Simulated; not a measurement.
All by the program, PBE, independent particles, with spin-orbit coupling, without spin polarisation; meshes and broadenings differ.

Question: Order these by Drude plasma energy along the first axis, lowest first.
A. MoP (P-6m2), 14.4 Å³ an atom
B. Mo (Im-3m), 15.6 Å³ an atom
C. Si2Mo (I4/mmm), 13.4 Å³ an atom
D. Cs (Im-3m), 111.7 Å³ an atom

Answer: C (2.29 eV), D (3.04 eV), A (5.16 eV), B (8.58 eV).

For reference: Mo, a metal, with a Drude term, main peak of the conductivity above 1 eV at 4.22 eV; Si2Mo, a metal, with a Drude term, main peak of the conductivity above 1 eV at 5.76 eV; MoP, a metal, with a Drude term, main peak of the conductivity above 1 eV at 6.23 eV; Cs, a metal, with a Drude term, main peak of the conductivity above 1 eV at 15.11 eV.

Measured cost of this study's runs, whether or not they are used above (cutoff 420 eV), on shared hosts:

| run | level | formula | atoms | k-mesh | dense mesh | hardware | wall time |
| --- | --- | --- | --- | --- | --- | --- | --- |
| SCF and bands | PBE | Mo | 1 | 10×10×10 | – | 4 threads of Arm Neoverse V1 | 0.49 s |
| SCF and optical response | PBE, spin-orbit | Mo | 1 | 13×13×13 | 16×16×16 | 4 threads of Arm Neoverse V1 | 42 s |
| SCF and bands | PBE | Si2Mo | 3 | 10×10×10 | – | 4 threads of Intel Xeon Platinum 8488C (Sapphire Rapids) | 3.3 s |
| SCF and optical response | PBE, spin-orbit | Si2Mo | 3 | 13×13×13 | 16×16×16 | 4 threads of Intel Xeon Platinum 8488C (Sapphire Rapids) | 7 min |
| SCF and bands | PBE | MoP | 2 | 8×8×7 | – | 4 threads of Arm Neoverse V2 | 0.97 s |
| SCF and optical response | PBE, spin-orbit | MoP | 2 | 11×11×9 | 12×12×11 | 4 threads of Arm Neoverse V2 | 95 s |
| SCF and bands | PBE | Cs | 1 | 5×5×5 | – | 4 threads of Intel Xeon Platinum 8488C (Sapphire Rapids) | 2 s |
| SCF and optical response | PBE, spin-orbit | Cs | 1 | 7×7×7 | 8×8×8 | 4 threads of Intel Xeon Platinum 8488C (Sapphire Rapids) | 77 s |
